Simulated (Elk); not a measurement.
# Optical spectrum of CdS (Greenockite), level by level

How far do the settings move the optical read-outs of CdS (Greenockite)? The cell comes from an older database entry, whose edges can differ from later determinations, mostly by under a per cent.

Main program and level: Elk 11.2.3 (patched build); DFT, LDA, all-electron APW+lo, Dirac cores, scalar-relativistic bands, independent-particle optical response without local fields.

The database entry behind the starting cell differs from later determinations by our own check (about 0.35 % long), so it need not match the best structure at ambient conditions.

### 1. The structure

It takes space group P6_3mc (No. 186, hexagonal). Conventional cell: a = 4.150 Å, b = 4.150 Å, c = 6.737 Å, α = 90.00°, β = 90.00°, γ = 120.00°. Cd has 4 S at 2.53 to 2.54 Å nearest. S has 4 Cd at 2.53 to 2.54 Å nearest. Farther neighbours and most contacts between anions are not listed.

Structure file:

```cif
data_structure
_symmetry_space_group_name_H-M 'P 1'
_symmetry_Int_Tables_number 1
_cell_length_a 4.1500
_cell_length_b 4.1500
_cell_length_c 6.7370
_cell_angle_alpha 90.000
_cell_angle_beta 90.000
_cell_angle_gamma 120.000
_cell_volume 100.48
loop_
_atom_site_label
_atom_site_type_symbol
_atom_site_fract_x
_atom_site_fract_y
_atom_site_fract_z
_atom_site_occupancy
Cd1 Cd 0.66667 0.33333 0.50000 1
Cd2 Cd 0.33333 0.66667 0.00000 1
S3 S 0.66667 0.33333 0.87500 1
S4 S 0.33333 0.66667 0.37500 1
```

### 2. Ground state

First the ground state: is it a metal or has it a gap?

This step: DFT, LDA, all-electron APW+lo, Dirac cores, scalar-relativistic bands, ground state (Elk 11.2.3 (patched build)).

Input file elk.in:

```
tasks
  0
  120

xctype
  3

nempty
  9

lorbcnd
  .true.

rgkmax
  7.0

swidth
  0.0018375

maxscl
  100

epsengy
  1e-05

sppath
  './'

avec
  7.842363417191 0.000000000000 0.000000000000
  -3.921181708595 6.791685944997 0.000000000000
  0.000000000000 0.000000000000 12.731084901604

atoms
  2
  'Cd.in'
  2
  0.666666666667 0.333333333333 0.500000000000   0.000 0.000 0.000
  0.333333333333 0.666666666667 0.000000000000   0.000 0.000 0.000
  'S.in'
  2
  0.666666666667 0.333333333333 0.875000000000   0.000 0.000 0.000
  0.333333333333 0.666666666667 0.375000000000   0.000 0.000 0.000

ngridk
  9 9 4
```

On the command line:

```sh
OMP_NUM_THREADS=4 elk
```

Numbers of over 12 decimals in the logs are rounded to 6 here.

The program printed:

```text
┌─────────────────────────┐
│ Elk code version 11.2.3 │
└─────────────────────────┘

All units are atomic (Hartree, Bohr, etc.)

┌─────────────────────────────────────────────────┐
│ Ground-state run starting from atomic densities │
└─────────────────────────────────────────────────┘

Lattice vectors :
   7.842363417       0.000000000       0.000000000
  -3.921181709       6.791685945       0.000000000
   0.000000000       0.000000000       12.73108490

Reciprocal lattice vectors :
  0.8011851750      0.4625644765      -0.000000000
[...]
muffin-tins (core leakage)
  species : 1 (Cd)
[...]
species : 2 (S)
   atom 1                    :    14.39683151     (  0.8194739627E-04)
   atom 2                    :    14.39683151     (  0.8194739627E-04)
 total in muffin-tins        :    121.9716269
 total calculated charge     :    127.9986372
 total charge                :    128.0000000
 error                       :   0.1362818186E-02

┌──────────────────────────────┐
│ Self-consistent loop stopped │
└──────────────────────────────┘

Warning : core states of species 1 leak from the muffin-tin :   0.3055548791E-03

Wrote STATE.OUT
[key lines of the parts left out:]
total energy                :     -11978.093549027
```

Wall time 53 s (4 threads of Arm Neoverse V1, shared host); peak memory 0.16 GiB.

Read-outs, printed or worked out from the files:

| Quantity | Value |
| --- | --- |
| total energy | -11978 Ha |
| Fermi energy | 2.807 eV |
| DOS at the Fermi level | 6.16e-5 states/eV/cell |
| gap on the k-mesh | 0.9052 eV |
| direct gap on the mesh | 0.9052 eV |

There is a gap, 0.91 eV on this mesh (points off the mesh can give less), so no carriers' term is needed.

### 3. Independent particles

The spectrum is a sum over vertical transitions between filled and empty bands at the fixed density, so many empty bands are needed.

This step: DFT, LDA, all-electron APW+lo, Dirac cores, scalar-relativistic bands, independent-particle optical response without local fields (Elk 11.2.3 (patched build)).

elk.in, as its differences from that of step 2:

```diff
@@ -1,4 +1,7 @@
 tasks
-  0
-  120
+  121
+
+optcomp
+  1 1
+  3 3
 
@@ -17,9 +20,7 @@
 swidth
-  0.0018375
+  0.0055124
 
-maxscl
-  100
-
-epsengy
-  1e-05
+wplot
+  400 100 0
+  0.0 0.58799
```

On the command line:

```sh
OMP_NUM_THREADS=4 elk
```

The program printed:

```text
┌─────────────────────────────────┐
│ Elk code version 11.2.3 started │
└─────────────────────────────────┘

┌────────────────────┐
│ Current task : 121 │
└────────────────────┘
Info(checkmt): changed muffin-tin radius of species 1 (Cd) from   2.6000 to   2.5589
Info(checkmt): changed muffin-tin radius of species 2 (S) from   2.2000 to   2.1652

Info(findsymcrys): atomic basis shift (lattice) :
  0.3333333333      0.6666666667      0.5000000000
See GEOMETRY.OUT for new atomic positions

Info(dielectric):
 dielectric tensor written to EPSILON_ij.OUT
 optical conductivity written to SIGMA_ij.OUT
 for components
  i = 1, j = 1
  i = 3, j = 3

┌──────────────────┐
│ Elk code stopped │
└──────────────────┘
```

Run time: 2.2 s. Hardware: 4 threads; peak memory 0.04 GiB; 8.5 s of CPU time.

Numbers from this step:

```
electronic dielectric constant ε∞, mean over x, y and z (by symmetry where fewer were run) : 7.353
```

The Im ε has structure finer than the step of the table below, so its rows give means over 0.5 eV, whole bins alone (the curve runs from 0 to 16.0 eV). Peaks (eV: height): E ∥ x 0.92: 2.77, 3.92: 6.47, 4.60: 6.95, 6.44: 8.62; E ∥ z 0.96: 2.87, 1.76: 3.86, 3.92: 7.68, 5.20: 10.4, 6.56: 9.47, 7.64: 7.58.

Sum at mesh points, not converged in k; values under the direct gap are tails of Lorentzian lines. Im ε against photon energy; means over each step:

```csv
photon energy (eV),E ∥ x,E ∥ z
0.5,0.469,0.396
1.0,1.73,1.85
1.5,1.14,1.60
2.0,1.59,1.89
2.5,2.32,1.94
3.0,2.63,2.47
3.5,3.89,3.47
4.0,5.70,6.41
4.5,6.25,6.75
5.0,6.36,8.26
5.5,5.68,4.77
6.0,7.01,5.59
6.5,7.96,8.36
7.0,6.32,5.88
7.5,6.79,6.99
8.0,5.09,5.37
8.5,3.24,3.24
9.0,2.62,2.42
9.5,2.22,2.19
10.0,1.80,2.13
10.5,1.61,1.58
11.0,1.56,1.42
11.5,1.35,1.38
12.0,0.965,1.01
12.5,0.987,0.822
13.0,0.879,0.876
13.5,0.809,0.866
14.0,0.980,1.01
14.5,0.857,0.975
15.0,0.723,0.706
15.5,0.608,0.597
```

### 4. RPA with local fields

The induced potential is part of this response.

This step: DFT, LDA, all-electron APW+lo, Dirac cores, scalar-relativistic bands, RPA, optical limit (Elk 11.2.3 (patched build)).

elk.in, as its differences from that of step 3:

```diff
@@ -1,3 +1,9 @@
 tasks
-  121
+  320
+
+fxctype
+  1
+
+gmaxrf
+  2.0
```

On the command line:

```sh
OMP_NUM_THREADS=4 elk
```

The program printed:

```text
┌─────────────────────────────────┐
│ Elk code version 11.2.3 started │
└─────────────────────────────────┘

┌────────────────────┐
│ Current task : 320 │
└────────────────────┘
Info(checkmt): changed muffin-tin radius of species 1 (Cd) from   2.6000 to   2.5589
Info(checkmt): changed muffin-tin radius of species 2 (S) from   2.2000 to   2.1652

Info(findsymcrys): atomic basis shift (lattice) :
  0.3333333333      0.6666666667      0.5000000000
See GEOMETRY.OUT for new atomic positions

Info(tddftlr):
 Dielectric tensor written to EPSILON_TDDFT_ij.OUT
 Inverse written to EPSINV_TDDFT_ij.OUT
 Macroscopic part written to EPSM_TDDFT_ij.OUT
 for components
  i = 1, j = 1
  i = 3, j = 3

 Faraday angle parameters Δδ and Δβ written to FARADAY.OUT
 MOKE Kerr angle written to KERR_TDDFT.OUT
 Magnetic linear dichroism (MLD) spectrum written to MLD.OUT

 Note that the q-vector is zero and therefore the head of the
 tensor is a 3 × 3 matrix and the wings are 3 × ngrf matrices

┌──────────────────┐
│ Elk code stopped │
└──────────────────┘
```

Wall time 10 min (4 threads); peak memory 0.3 GiB; 40 min of CPU time.

Numbers from this step:

```
electronic dielectric constant ε∞, mean over x, y and z (by symmetry where fewer were run) : 6.733
```

The runs together, line E ∥ x. Table of Im ε, E ∥ x by photon energy; read off at these points:

```csv
photon energy (eV),base run,RPA with local fields
0.00,0,-
0.50,0.352,0.350
0.92,2.77,2.79
1.00,2.06,2.08
1.50,0.894,0.875
2.00,1.68,1.66
2.50,2.78,2.68
3.00,2.41,2.27
3.50,3.56,3.27
3.92,6.47,5.94
4.00,6.09,5.67
4.50,6.44,5.69
4.60,6.95,6.22
5.00,6.35,5.67
5.50,5.52,4.67
6.00,7.23,5.01
6.50,8.53,5.99
7.00,6.38,4.36
7.50,6.75,4.48
7.64,7.05,4.85
8.00,4.91,4.94
8.50,3.27,3.47
9.00,2.66,2.51
9.50,2.17,2.22
10.00,1.81,1.90
10.50,1.57,1.50
11.00,1.56,1.52
11.50,1.40,1.43
12.00,0.944,1.14
12.50,0.998,1.02
13.00,0.867,0.926
13.50,0.775,0.718
14.00,0.989,0.955
14.50,0.856,0.817
15.00,0.733,0.773
15.50,0.604,0.587
```

ε∞ goes from 7.35 to 6.73, at 12 times the base run's time with the bands' step included (this step alone took 10 min, against 2.2 s).

### 5. Bootstrap kernel

A long-range kernel whose strength is iterated with ε.

This step: DFT, LDA, all-electron APW+lo, Dirac cores, scalar-relativistic bands, linear-response TDDFT with the bootstrap kernel, optical limit (Elk 11.2.3 (patched build)).

elk.in, as its differences from that of step 4:

```diff
@@ -4,3 +4,3 @@
 fxctype
-  1
+  210
```

On the command line:

```sh
OMP_NUM_THREADS=4 elk
```

The program printed:

```text
┌─────────────────────────────────┐
│ Elk code version 11.2.3 started │
└─────────────────────────────────┘

┌────────────────────┐
│ Current task : 320 │
└────────────────────┘
Info(checkmt): changed muffin-tin radius of species 1 (Cd) from   2.6000 to   2.5589
Info(checkmt): changed muffin-tin radius of species 2 (S) from   2.2000 to   2.1652

Info(findsymcrys): atomic basis shift (lattice) :
  0.3333333333      0.6666666667      0.5000000000
See GEOMETRY.OUT for new atomic positions
Info(tddftlr): done 10 bootstrap iterations
 head of matrix v⁻¹⸍² f_xc v⁻¹⸍² :   0.1197236612
  multiplied by -4π gives α :   -1.504491899

Info(tddftlr):
 Dielectric tensor written to EPSILON_TDDFT_ij.OUT
 Inverse written to EPSINV_TDDFT_ij.OUT
 Macroscopic part written to EPSM_TDDFT_ij.OUT
 for components
  i = 1, j = 1
  i = 3, j = 3

 Faraday angle parameters Δδ and Δβ written to FARADAY.OUT
 MOKE Kerr angle written to KERR_TDDFT.OUT
 Magnetic linear dichroism (MLD) spectrum written to MLD.OUT

 Note that the q-vector is zero and therefore the head of the
 tensor is a 3 × 3 matrix and the wings are 3 × ngrf matrices

┌──────────────────┐
│ Elk code stopped │
└──────────────────┘
```

Wall time 11 min (4 threads); peak memory 0.3 GiB.

This step gave:

```
electronic dielectric constant ε∞, mean over x, y and z (by symmetry where fewer were run) : 7.447
```

The Im ε, E ∥ x has structure finer than the step of the table below, so its rows give means over 0.5 eV, whole bins alone (the curve runs from 0.0400 to 16.0 eV). Peaks (eV: height): RPA with local fields 0.92: 2.79, 1.72: 2.09, 3.92: 5.94, 4.60: 6.22, 6.52: 6.00, 7.84: 5.45; bootstrap kernel 0.88: 3.46, 1.72: 2.62, 3.92: 7.07, 4.56: 6.95, 6.48: 6.05, 7.80: 5.27.

The runs together, line E ∥ x. Im ε, E ∥ x against photon energy; means over each step:

```csv
photon energy (eV),RPA with local fields,bootstrap kernel
0.5,0.468,0.611
1.0,1.73,2.14
1.5,1.11,1.40
2.0,1.56,1.91
2.5,2.24,2.80
3.0,2.48,3.11
3.5,3.56,4.46
4.0,5.23,6.18
4.5,5.57,6.34
5.0,5.58,5.93
5.5,4.71,4.87
6.0,4.93,5.20
6.5,5.62,5.66
7.0,4.35,4.29
7.5,4.61,4.61
8.0,4.91,4.63
8.5,3.42,3.15
9.0,2.56,2.42
9.5,2.30,2.18
10.0,1.91,1.80
10.5,1.54,1.48
11.0,1.51,1.47
11.5,1.45,1.41
12.0,1.17,1.12
12.5,1.03,0.995
13.0,0.920,0.888
13.5,0.746,0.731
14.0,0.925,0.908
14.5,0.825,0.808
15.0,0.754,0.734
15.5,0.595,0.583
```

Against “RPA with local fields”: ε∞ goes from 6.73 to 7.45, at about the same cost with the bands' step included (this step alone took 11 min, against 10 min).

### 6. Ground state with PBE

The potential changes, so the ground state is converged anew from the last density.

This step: DFT, PBE, all-electron APW+lo, Dirac cores, scalar-relativistic bands, ground state (Elk 11.2.3 (patched build)).

elk.in, as its differences from that of step 5:

```diff
@@ -1,16 +1,7 @@
 tasks
-  320
-
-fxctype
-  210
-
-gmaxrf
-  2.0
-
-optcomp
-  1 1
-  3 3
+  1
+  120
 
 xctype
-  3
+  20
 
@@ -26,7 +17,9 @@
 swidth
-  0.0055124
+  0.0018375
 
-wplot
-  400 100 0
-  0.0 0.58799
+maxscl
+  100
+
+epsengy
+  1e-05
```

On the command line:

```sh
OMP_NUM_THREADS=4 elk
```

The program printed:

```text
 (states/Hartree/unit cell)

Estimated indirect band gap :   0.3338014394E-01
 from k-point 1 to k-point 1
Estimated direct band gap   :   0.3338014394E-01
 at k-point 1

Charges :
 core                        :    80.00000000
 valence                     :    48.00000000
 interstitial                :    6.027576898
 muffin-tins (core leakage)
  species : 1 (Cd)
   atom 1                    :    46.58879387     (  0.3108195886E-03)
   atom 2                    :    46.58879387     (  0.3108195886E-03)
  species : 2 (S)
[...]
muffin-tins (core leakage)
  species : 1 (Cd)
[...]
species : 2 (S)
   atom 1                    :    14.43197677     (  0.8824315070E-04)
   atom 2                    :    14.43197677     (  0.8824315070E-04)
 total in muffin-tins        :    122.0089112
 total calculated charge     :    127.9986174
 total charge                :    128.0000000
 error                       :   0.1382623743E-02

┌──────────────────────────────┐
│ Self-consistent loop stopped │
└──────────────────────────────┘

Warning : core states of species 1 leak from the muffin-tin :   0.3043014548E-03

Wrote STATE.OUT
[key lines of the parts left out:]
total energy                :     -11990.521531275
```

Elapsed: 56 s, on 4 threads; peak memory 0.18 GiB; 3.5 min of CPU time.

This step gave:

```
total energy           : -11991 Ha
Fermi energy           : 3.196 eV
DOS at the Fermi level : 3.75e-6 states/eV/cell
gap on the k-mesh      : 1.187 eV
direct gap on the mesh : 1.187 eV
```

With PBE the gap on the mesh is 1.19 eV, against 0.91 eV in the first ground state.

### 7. Functional PBE

Another local or semilocal functional on the same cell shows how much of the result is the choice of functional.

This step: DFT, PBE, all-electron APW+lo, Dirac cores, scalar-relativistic bands, independent-particle optical response without local fields (Elk 11.2.3 (patched build)).

elk.in, as its differences from that of step 6:

```diff
@@ -1,4 +1,7 @@
 tasks
-  1
-  120
+  121
+
+optcomp
+  1 1
+  3 3
 
@@ -17,9 +20,7 @@
 swidth
-  0.0018375
+  0.0055124
 
-maxscl
-  100
-
-epsengy
-  1e-05
+wplot
+  400 100 0
+  0.0 0.58799
```

On the command line:

```sh
OMP_NUM_THREADS=4 elk
```

The program printed:

```text
┌─────────────────────────────────┐
│ Elk code version 11.2.3 started │
└─────────────────────────────────┘

Info(readinput): the functional depends on the density's gradient
 muffin-tin radial points multiplied by    2.00000
 (not where nrmtscf is given)

┌────────────────────┐
│ Current task : 121 │
└────────────────────┘
Info(checkmt): changed muffin-tin radius of species 1 (Cd) from   2.6000 to   2.5589
Info(checkmt): changed muffin-tin radius of species 2 (S) from   2.2000 to   2.1652

Info(findsymcrys): atomic basis shift (lattice) :
  0.3333333333      0.6666666667      0.5000000000
See GEOMETRY.OUT for new atomic positions

Info(dielectric):
 dielectric tensor written to EPSILON_ij.OUT
 optical conductivity written to SIGMA_ij.OUT
 for components
  i = 1, j = 1
  i = 3, j = 3

┌──────────────────┐
│ Elk code stopped │
└──────────────────┘
```

It took 2.3 s on 4 threads; peak memory 0.05 GiB; 9 s of CPU time.

Read-outs, printed or worked out from the files:

| Quantity | Value |
| --- | --- |
| electronic dielectric constant ε∞, mean over x, y and z (by symmetry where fewer were run) | 6.370 |

The Im ε, E ∥ x has structure finer than the step of the table below, so its rows give means over 0.5 eV, whole bins alone (the curve runs from 0 to 16.0 eV). Peaks (eV: height): base run 0.92: 2.77, 3.92: 6.47, 4.60: 6.95, 6.44: 8.62; functional PBE 1.20: 1.69, 4.12: 5.98, 5.08: 6.56, 6.64: 8.35.

The runs together, line E ∥ x. The Im ε, E ∥ x by photon energy; means over each step:

```csv
photon energy (eV),base run,functional PBE
0.5,0.469,0.111
1.0,1.73,0.863
1.5,1.14,0.768
2.0,1.59,1.49
2.5,2.32,1.64
3.0,2.63,2.21
3.5,3.89,3.16
4.0,5.70,4.93
4.5,6.25,5.30
5.0,6.36,6.36
5.5,5.68,5.72
6.0,7.01,5.84
6.5,7.96,7.80
7.0,6.32,6.61
7.5,6.79,6.49
8.0,5.09,5.90
8.5,3.24,3.63
9.0,2.62,2.65
9.5,2.22,2.39
10.0,1.80,1.95
10.5,1.61,1.60
11.0,1.56,1.63
11.5,1.35,1.40
12.0,0.965,1.09
12.5,0.987,0.940
13.0,0.879,0.956
13.5,0.809,0.792
14.0,0.980,0.982
14.5,0.857,0.868
15.0,0.723,0.773
15.5,0.608,0.619
```

ε∞ goes from 7.35 to 6.37, at about the same cost with the bands' step included (this step alone took 2.3 s, against 2.2 s).

### 8. Ground state with TB-mBJ

This step: DFT, mBJ, all-electron APW+lo, Dirac cores, scalar-relativistic bands, ground state (Elk 11.2.3 (patched build)).

elk.in, as its differences from that of step 7:

```diff
@@ -1,10 +1,10 @@
 tasks
-  121
-
-optcomp
-  1 1
-  3 3
+  1
+  120
 
 xctype
-  20
+  100 208 12
+
+metagga
+  .true.
 
@@ -20,7 +20,9 @@
 swidth
-  0.0055124
+  0.0018375
 
-wplot
-  400 100 0
-  0.0 0.58799
+maxscl
+  100
+
+epsengy
+  1e-05
```

On the command line:

```sh
OMP_NUM_THREADS=4 elk
```

The program printed:

```text
 direct band gap   :   0.4411966287E-01
 at k-point 1

Charges :
 core                        :    80.00000000
 valence                     :    48.00000000
 interstitial                :    5.988164683
 muffin-tins (core leakage)
  species : 1 (Cd)
   atom 1                    :    46.57204266     (  0.3043501402E-03)
   atom 2                    :    46.57204266     (  0.3043501402E-03)
  species : 2 (S)
   atom 1                    :    14.43387500     (  0.8862011241E-04)
[...]
muffin-tins (core leakage)
  species : 1 (Cd)
[...]
species : 2 (S)
   atom 1                    :    14.59471307     (  0.8275351143E-04)
   atom 2                    :    14.59471307     (  0.8275351143E-04)
 total in muffin-tins        :    122.1858681
 total calculated charge     :    127.9985372
 total charge                :    128.0000000
 error                       :   0.1462755993E-02

Tran-Blaha '09 constant c :    1.291085164

┌──────────────────────────────┐
│ Self-consistent loop stopped │
└──────────────────────────────┘

Warning : core states of species 1 leak from the muffin-tin :   0.2821387366E-03

Wrote STATE.OUT
[key lines of the parts left out:]
total energy                :     -11628.894683206
```

The job ended after 2.7 min (4 threads; peak memory 0.43 GiB).

Read-outs, printed or worked out from the files:

* Fermi energy: 3.971 eV
* DOS at the Fermi level: 2.01e-9 states/eV/cell
* gap on the k-mesh: 2.797 eV
* direct gap on the mesh: 2.797 eV

With TB-mBJ the gap on the mesh is 2.80 eV, against 0.91 eV in the first ground state.

(Continued in part 2 of 2.)

[Machine, clock and banner lines and Python warnings are left out of the logs.]

[Logs are printed without paths, hosts, clocks, repeated set-up lines and the standing remarks that a program may print on its own settings, such as how far it seeks lower states.]

[Hosts, paths, dates, database ids (printed as entryN), source tags and the programs' standing remarks are cut or masked in the printed files.]
